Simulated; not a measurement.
# How fast states decay through CSO, part 2 of 4

Aim: the decay constants that govern tunnelling through CSO.

PBE DFT, plane waves, PAW files (the session's first sound run).

So far, decay constant at the filling level, zone centre (Å⁻¹): step 3 (decaying states in the gap, plane (110), k-mesh 7×7×7) 0.652.

## Step 4: Decay over the two-dimensional zone

Level of this step: PBE DFT, plane waves, PAW files; complex bands by layer matching along the plane's normal.

The listed points could miss the slowest state, so one energy near mid-gap is solved on a mesh of 12×12.

File input.yaml:

```yaml
crystal:
  lattice:
    - [4.3083387848, 0.0, 0.0]
    - [-1.4571483228, 5.3593279709, 0.0]
    - [-0.7285741614, 2.6796639855, 3.2939890256]
  atoms:
    - { symbol: C, position: [0.202297, 0.202297, 0.0] }
    - { symbol: S, position: [0.458996, 0.458996, 0.0] }
    - { symbol: O, position: [0.008507, 0.008507, 0.0] }
kpoints:
  mp_grid: { grid: [7, 7, 7] }
scf:
  occupations: { method: fixed }
hamiltonian:
  xc: pbe
output:
  eigenvalues: true
  transmission: { leads: [[0, 0]], kmesh: [12, 12], e_range: [2.45, 2.46], de: 0.05 }
```

Command:

```console
$ dft run input.yaml --threads 2 --pin off --max-ram 4096MiB --backend cpu --events-out ev --progress --plain --runs-dir out
```

Numbers of over 12 decimals in the logs are rounded to 6 here.

The log of the run:

```text
[...]
Crystal: 3 atoms, lattice volume = 76.058 Å³
Basis set: ecut = 420 eV, 1453 PW (Γ)
Bands: 12, of which v1, the nominal top of the filled ones, is band 8 counted from 1 (7 counted from 0)
Symmetry: 6 space group operations
[...]
k-points: 44 of 343 (time reversal used)
[...]
SCF iter   1: F=—  HF=-1719.573358 eV  |F-HF|=—  |Δ(HF+E_count)|=         —  Δρ=4.12e-3  dr2=2.38e-2  ethr=1.77e-3  ⟨swp⟩=5.0  Hψ=3087  notcnv=0  defer=87
[...]
SCF iter   7: F=-1719.568021 eV  HF=-1719.568021 eV  |F-HF|=1.90e-10  |Δ(HF+E_count)|=   1.44e-6  Δρ=7.65e-6  dr2=5.86e-8  ethr=6.25e-10  ⟨swp⟩=4.3  Hψ=2490  notcnv=0
SCF 1 converged in 7 iterations: F = -1719.568021 eV  dr2 = 5.86e-8
[...]
transmission: 40 of 370 steps passed
transmission: 80 of 370 steps passed
[...]
transmission: 370 of 370 steps passed
SCF converged after 7 iterations
Free energy (F): -1719.568021 eV
[...]
Internal energy: -1719.568021 eV  (E = F + TS)
E sigma→0 (E₀):  -1719.568021 eV
Fermi energy:    -1.761504 eV
[...]
--- Band table (eV; the first three rows and the last of 44) ---
  k-point 0: bands = [... 4 lower, -5.8508, -5.8056, -1.8882, -1.8882, 3.2041, 3.2041, 3.9011, 6.8123]
  k-point 1: bands = [... 4 lower, -5.8695, -5.7787, -1.9259, -1.8918, 3.1588, 3.2342, 4.4476, 6.7138]
  k-point 2: bands = [... 4 lower, -5.9186, -5.8161, -1.9591, -1.8927, 3.2437, 3.3308, 5.1825, 6.8000]
  k-point 43: bands = [... 4 lower, -6.1825, -6.0996, -2.1509, -2.1509, 3.7650, 3.7650, 5.5989, 7.9331]
--- Transmission ---
  basis      : 203 plane waves across, 5 finite elements along
  points     : 74, standing for a mesh of 12 x 12
  energies   : 1 from 2.450000 to 2.450000 eV about the Fermi level; the leads are filled to 2.460174 eV, and channels, transmission and decay are at 2.450000 eV
  crystal 0  : C1S1O1, at the sites [0, 0], period 3.2940 Å: whole cells are its period
[...]
channels       : 0.000000e0 a spin
    conductance    : none, crystal 0 has no channel at the energies, or these end too early or step too widely for 300 K: set another output.transmission.e_range or a lower de, or, where they end at an eighth of basis.ecutwfc, a higher one
    slowest decay  : 0.6546 /Å at (0.0000, 0.0000)
```

It took 2.1 min on 2 threads of Arm Neoverse N1, shared host; peak memory 0.49 GiB.

Numbers from this step:

| Quantity | Value |
| --- | --- |
| least decay constant on the mesh | 0.6546 Å⁻¹ |

Slowest decay constant (1/Å; 0 where a channel is open) over k1 and k2. At 2.4500 eV from the Fermi level.

Ten even steps from '_' (0.655) to '@' (0.869):
```
====++####**++==++@@++==
==++++**##++==----@@**==
++++++==++++--::--##**++
++++==--::::::--==++++**
**++--::..____....--==**
**++==::..______..::==++
****==--....____..::--++
++**++++==--::::::--==++
++++**##--::--++++==++++
====**@@----==++##**++++
====++@@++==++**####++==
====++%%**++##++**%%++==
```
Columns: k1 (b1) from -0.5 to 0.417; rows upwards: k2 (b2) from -0.5 to 0.417.

The least value on the mesh is 0.655 Å⁻¹ at +2.45 eV. At that energy the listed points give about 0.654 Å⁻¹ by interpolation, so the mesh holds no clearly slower state.

## Step 5: Complex bands, plane (101), k-mesh 6×6×6

The same for the (101) plane, at (0, 0), (0.0938, 0.0938) and (0, -0.5), to see how the decay depends on direction.

File input.yaml:

```yaml
crystal:
  lattice:
    - [4.3083387848, 0.0, 0.0]
    - [-0.7285741614, 4.2462881174, 0.0]
    - [0.7285741614, 0.8642288334, 4.1574116105]
  atoms:
    - { symbol: C, position: [0.202297, 0.202297, 0.797703] }
    - { symbol: S, position: [0.458996, 0.458996, 0.541004] }
    - { symbol: O, position: [0.008507, 0.008507, 0.991493] }
kpoints:
  mp_grid: { grid: [6, 6, 6] }
scf:
  occupations: { method: fixed }
hamiltonian:
  xc: pbe
output:
  eigenvalues: true
  transmission:
    leads: [[0, 0]]
    kpoints: [[0.0, 0.0], [0.0938, 0.0938], [0.0, -0.5]]
    e_range: [-1.0, 5.9]
    de: 0.14
```

The log of the run:

```text
[...]
Crystal: 3 atoms, lattice volume = 76.058 Å³
Basis set: ecut = 420 eV, 1453 PW (Γ)
Bands: 12, of which v1, the nominal top of the filled ones, is band 8 counted from 1 (7 counted from 0)
Symmetry: 6 space group operations
[...]
k-points: 32 of 216 (time reversal used)
[...]
SCF iter   1: F=—  HF=-1719.573379 eV  |F-HF|=—  |Δ(HF+E_count)|=         —  Δρ=4.13e-3  dr2=2.39e-2  ethr=1.77e-3  ⟨swp⟩=5.0  Hψ=2240  notcnv=0  defer=63
[...]
SCF iter   7: F=-1719.568043 eV  HF=-1719.568043 eV  |F-HF|=8.20e-9  |Δ(HF+E_count)|=   1.46e-6  Δρ=8.01e-6  dr2=6.70e-8  ethr=6.25e-10  ⟨swp⟩=4.5  Hψ=1780  notcnv=0
SCF 1 converged in 7 iterations: F = -1719.568043 eV  dr2 = 6.70e-8
[...]
transmission: 6 of 18 steps passed
transmission: 12 of 18 steps passed
transmission: 18 of 18 steps passed
SCF converged after 7 iterations
Free energy (F): -1719.568043 eV
[...]
Internal energy: -1719.568043 eV  (E = F + TS)
E sigma→0 (E₀):  -1719.568043 eV
Fermi energy:    -1.754710 eV
[...]
--- Band table (eV; the first three rows and the last of 32) ---
  k-point 0: bands = [... 4 lower, -5.8508, -5.8056, -1.8882, -1.8882, 3.2041, 3.2041, 3.9010, 6.8123]
  k-point 1: bands = [... 4 lower, -5.8546, -5.8481, -1.9653, -1.8554, 3.2328, 3.2973, 4.3586, 6.7957]
  k-point 2: bands = [... 4 lower, -5.9349, -5.8616, -2.1098, -1.7888, 3.2898, 3.5819, 5.3802, 6.7667]
  k-point 31: bands = [... 4 lower, -6.1791, -6.1791, -2.2325, -2.2325, 3.9362, 3.9362, 5.8371, 7.8642]
--- Transmission ---
  basis      : 159 plane waves across, 6 finite elements along
  points     : 3, as listed
[...]
crystal 0  : S1C1O1, at the sites [0, 0], period 4.1574 Å: whole cells are its period
[...]
channels       : 0.000000e0 a spin
[...]
slowest decay  : 0.5986 /Å at (0.0000, 0.0000)
```

Run time: 31 s. Hardware: 2 threads; peak memory 0.42 GiB; 49 s of CPU time.

Numbers from this step:

- Fermi energy: -1.755 eV
- gap on the k-mesh: 4.923 eV
- level to which the leads are filled: 2.461 eV from the Fermi level
- decay constant at the filling level, zone centre: 0.5986 Å⁻¹
- decay constant at the filling level, slowest listed point: 0.5986 Å⁻¹

K parallel (0, 0); values up to 1.5 1/Å, a degenerate pair printed once or twice; energies at which all values exceed this have no row. Im kz of the slowest decaying states against energy, zero at the highest filled level on the SCF mesh:

```
energy (eV)  decay 1 (Å⁻¹)  decay 2 (Å⁻¹)  decay 3 (Å⁻¹)  decay 4 (Å⁻¹)
     -1.000          0.599          0.710          0.834          0.958
     -0.440          0.120          0.594          0.711          1.000
     -0.020          0.270          0.703           1.03           1.44
      0.540          0.531          0.668          0.675           1.06
      0.960          0.627          0.773           1.08           1.34
      1.520          0.631          0.844           1.10           1.28
      1.940          0.623          0.873           1.12           1.23
      2.500          0.599          0.893           1.13           1.15
      3.060          0.560          0.897           1.07           1.14
      3.480          0.521          0.891          0.991           1.14
      4.040          0.449          0.861          0.873           1.14
      4.460          0.367          0.713          0.851           1.14
      5.020          0.213          0.799           1.13           1.18
      5.440          0.155          0.702           1.12           1.14
```

K parallel (0.0938, 0.0938); values up to 1.5 1/Å, a degenerate pair printed once or twice; energies at which all values exceed this have no row. Table of Im kz of the slowest decaying states by energy, zero at the highest filled level on the SCF mesh:

```
energy (eV)  decay 1 (Å⁻¹)  decay 2 (Å⁻¹)  decay 3 (Å⁻¹)  decay 4 (Å⁻¹)
      -1.00          0.680          0.736          0.784          0.884
      -0.72          0.550          0.683          0.735          0.905
      -0.44          0.307          0.525          0.730          0.924
      -0.16          0.722          0.941           1.49              -
      -0.02          0.297          0.717          0.950           1.49
       0.12          0.383          0.421          0.710          0.957
       0.40          0.546          0.574          0.697          0.971
       0.68          0.602          0.665          0.695          0.984
       0.96          0.627          0.699          0.722          0.995
       1.24          0.637          0.701          0.760           1.00
       1.52           0.64          0.698          0.785           1.01
       1.80          0.637          0.693          0.802           1.02
       2.08          0.630          0.684          0.813           1.02
       2.36          0.618          0.672          0.818           1.03
       2.50          0.611          0.665          0.819           1.03
       2.78          0.593          0.650          0.817           1.03
       3.06          0.571          0.631          0.811           1.03
       3.34          0.544          0.609          0.800           1.03
       3.62          0.511          0.584          0.785           1.03
       3.90          0.470          0.555          0.762           1.02
       4.18          0.418          0.521          0.729          0.974
       4.46          0.347          0.479          0.671          0.916
       4.74          0.226          0.428          0.510          0.898
       5.02          0.363          0.886          0.908           1.22
       5.30          0.301          0.344          0.842          0.914
       5.58          0.229          0.237          0.511          0.797
       5.86          0.132          0.369          0.587          0.753
```

K parallel (0, -0.5); values up to 1.5 1/Å, a degenerate pair printed once or twice; energies at which all values exceed this have no row. Im kz of the slowest decaying states against energy, zero at the highest filled level on the SCF mesh:

```
energy (eV)  decay 1 (Å⁻¹)  decay 2 (Å⁻¹)  decay 3 (Å⁻¹)  decay 4 (Å⁻¹)
     -1.000          0.529          0.779          0.901          0.976
     -0.440          0.118          0.558          0.884          0.902
     -0.020          0.336          0.850          0.885           1.22
      0.540          0.614          0.726          0.884           1.20
      0.960          0.698          0.762          0.880           1.17
      1.520          0.753          0.780          0.873           1.14
      1.940          0.767          0.782          0.868           1.11
      2.500          0.758          0.773          0.861           1.06
      3.060          0.725          0.755          0.850           1.00
      3.480          0.686          0.735          0.835          0.953
      4.040          0.606          0.696          0.799          0.876
      4.460          0.507          0.652          0.747          0.817
      5.020          0.371          0.593          0.612          0.742
      5.440          0.551          0.625          0.669          0.956
```

At the listed wavevectors the last open channel is at -0.02 eV and the next at +5.02 eV on the grid. At +2.50 eV, the grid energy nearest the filling level (the middle of the gap on the SCF mesh), the slowest state at the listed wavevectors decays with κ = 0.599 Å⁻¹, its amplitude falling by e over 1.7 Å; the first such run, plane (110), gave 0.652 Å⁻¹.

## Step 6: Band edges at another level, cutoff 500 eV

This step: r2SCAN DFT, plane waves, PAW files.

The edges again with r2SCAN, at the same atoms. Against that run the cutoff is 500 eV against 420.

File input.yaml:

```yaml
crystal:
  lattice:
    - [3.2939890256, 1.9017854506, 2.0235195782]
    - [-3.2939890256, 1.9017854506, 2.0235195782]
    - [0.0, -3.8035709013, 2.0235195782]
  atoms:
    - { symbol: C, position: [0.797703, 0.797703, 0.797703] }
    - { symbol: S, position: [0.541004, 0.541004, 0.541004] }
    - { symbol: O, position: [0.991493, 0.991493, 0.991493] }
kpoints:
  mp_grid: { grid: [6, 6, 6] }
  band_path: { path: [VBM, CBM], npoints: 30 }
scf:
  occupations: { method: fixed }
hamiltonian:
  xc: r2scan
output:
  eigenvalues: true
```

The log of the run:

```text
[...]
Crystal: 3 atoms, lattice volume = 76.058 Å³
Basis set: ecut = 500 eV, 1927 PW (Γ), exchange–correlation on 128×128×128 points (64 copies of the dense FFT grid, shifted against one another)
Bands: 12, of which v1, the nominal top of the filled ones, is band 8 counted from 1 (7 counted from 0)
Symmetry: 6 space group operations
[...]
k-points: 32 of 216 (time reversal used)
[...]
SCF iter   1: F=—  HF=-1725.057206 eV  |F-HF|=—  |Δ(HF+E_count)|=         —  Δρ=9.68e-3  dr2=9.21e-2  dr2_τ=3.05e-1  ethr=1.77e-3  ⟨swp⟩=5.0  Hψ=2240  notcnv=0  defer=64
[...]
SCF iter   7: F=-1725.056071 eV  HF=-1725.056071 eV  |F-HF|=5.90e-8  |Δ(HF+E_count)|=   8.04e-8  Δρ=1.35e-5  dr2=8.42e-8  dr2_τ=5.18e-9  ethr=6.25e-10  ⟨swp⟩=4.5  Hψ=2001  notcnv=0
SCF 1 converged in 7 iterations: F = -1725.056071 eV  dr2 = 8.42e-8
[...]
NSCF: frozen V_eff on 32 k-points
[...]
SCF converged after 7 iterations
Free energy (F): -1725.056071 eV
[...]
Internal energy: -1725.056071 eV  (E = F + TS)
E sigma→0 (E₀):  -1725.056071 eV
Fermi energy:    -2.101363 eV
[...]
--- Band table (eV; the first three rows and the last of 32) ---
  k-point 0: bands = [... 4 lower, -6.3377, -6.3338, -2.2379, -2.2379, 3.2919, 3.2919, 4.1550, 7.0311]
  k-point 1: bands = [... 4 lower, -6.3490, -6.3414, -2.3160, -2.2043, 3.3236, 3.4010, 4.6161, 7.0151]
  k-point 2: bands = [... 4 lower, -6.4308, -6.3488, -2.4626, -2.1361, 3.3867, 3.6992, 5.6688, 6.9905]
  k-point 31: bands = [... 4 lower, -6.6723, -6.6723, -2.5896, -2.5896, 4.0618, 4.0618, 6.0380, 8.1526]
```

Elapsed: 36 s, on 2 threads; peak memory 0.43 GiB; 47 s of CPU time.

This step gave:

| Item | Value |
| --- | --- |
| free energy | -1725.0561 eV |
| Fermi energy | -2.101 eV |
| gap on the k-mesh | 5.376 eV |
| gap on path | 5.350 eV, by band count; negative where bands overlap |
| direct gap on path | 5.482 eV |
| edge places on path | 0, 0.6527 1/A along the path |

The electronic bands at the labelled points (eV, zero at the Fermi level (highest filled level under fixed occupations); v1 is the highest filled band, c1 the lowest empty one):

```
  point     v4     v3     v2     v1    c1    c2    c3
    VBM  -4.37  -4.25  -0.43   0.00  5.52  5.97  8.70
halfway  -4.28  -4.25  -0.32  -0.05  5.43  5.65  7.52
    CBM  -4.26  -4.20  -0.16  -0.15  5.35  5.45  6.70
```

The electronic bands as a text plot (rows in eV, shown from -6.8 to 6.7 only; labels by their first letter):

```
    6.4 |                                                       +
    5.9 |+++++++++++++++++++++++++++++++++
    5.3 |++++++++++++++++++++++++++++++++++++++++++++++++++++++++
    4.7 |
    4.2 |
    3.6 |
    3.0 |
    2.5 |
    1.9 |
    1.4 |
    0.8 |
    0.2 |***************************
   -0.3 |********************************************************
   -0.9 |
   -1.5 |
   -2.0 |
   -2.6 |
   -3.1 |
   -3.7 |
   -4.3 |********************************************************
   -4.8 |*******************************
   -5.4 |
   -6.0 |
   -6.5 |********************************************************
         V                                                      C
```

The searched edges give 5.35 eV, under the 5.38 eV of the mesh, which misses an edge.

[end of part 2 of 4]

[Logs are printed without paths, hosts, clocks, repeated set-up lines and the standing remarks that a program may print on its own settings, such as how far it seeks lower states.]

[Hosts, paths, dates, database ids (printed as entryN), source tags and the programs' standing remarks are cut or masked in the printed files.]
